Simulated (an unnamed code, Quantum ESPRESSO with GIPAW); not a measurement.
# SF6: reducing one 19F shielding tensor by hand

A GIPAW calculation (PBEsol, plane-wave PAW, Quantum ESPRESSO with GIPAW in a patched development version; no macroscopic shape term) gives this shielding tensor, in ppm and Cartesian axes, for one F site of SF6 (atom 12; bound to S; site symmetry 1):

```
    -29.04      -18.05     -182.49
    -17.79     -123.78       33.69
   -182.38       33.85      211.04
```

The cell is the P-1 form of a database entry, atoms relaxed, static and at 0 K.

**Task.** Find the isotropic shielding, the principal values, span and skew, and the reduced anisotropy and asymmetry.

1. The isotropic value is a third of the trace: (-29.04 − 123.78 + 211.04) / 3 = 19.4 ppm.

2. Line positions depend to first order on the symmetric part alone, (σ + σᵀ)/2. The antisymmetric part, at most 0.1 ppm here, drops out. Less the isotropic value, the symmetric part is

```
    -48.45      -17.92     -182.44
    -17.92     -143.19       33.77
   -182.44       33.77      191.63
```

3. For this traceless matrix D, let p = tr(D²)/6 = 21510 and q = det(D)/2 = 3154737. With φ = arccos(q / p^(3/2)) / 3 = 0.06°, the eigenvalues are 2√p cos(φ + 120°·m): 293.3, -146.4 and -146.9. So σ11 = -127.5, σ22 = -127.0 and σ33 = 312.7 ppm.

4. Span Ω = σ33 − σ11 = 440.3 ppm. Skew κ = 3(σ_iso − σ22)/Ω = 1.00.

5. In the Haeberlen order, zz is the value farthest from σ_iso (312.7), yy the nearest (-127.0). The reduced anisotropy is σ_zz − σ_iso = 293.3 ppm and η = (σ_yy − σ_xx)/(σ_zz − σ_iso) = 0.00.

6. From the shielding alone, a static powder pattern of a rigid site is 440.3 ppm wide, with its peak 439.7 ppm from the most shielded edge; dipolar couplings among these abundant spins would blur it.

Measured cost of this study's runs, whether or not they are used above (PBEsol, SF6, 21 atoms, k-mesh 3×2×2, cutoff 55 Ry), all on 4 MPI ranks of Arm Neoverse V1, shared host:

| program | run | wall time |
| --- | --- | --- |
| Quantum ESPRESSO's pw.x | SCF | 1.7 min |
| Quantum ESPRESSO's gipaw.x | NMR shieldings | 20 min |

Each time is that of one step. Some steps read the files of earlier runs, which need not all be listed here.

[Banner, clock, file and message-heading lines were taken out of the pw.x and gipaw.x logs.]

[Logs are printed without paths, hosts, clocks, repeated set-up lines and the standing remarks that a program may print on its own settings, such as how far it seeks lower states.]

[Hosts, paths, dates, database ids (printed as entryN), source tags and the programs' standing remarks are cut or masked in the printed files.]

[This study's Quantum ESPRESSO runs used a patched development version (8.0dev).]
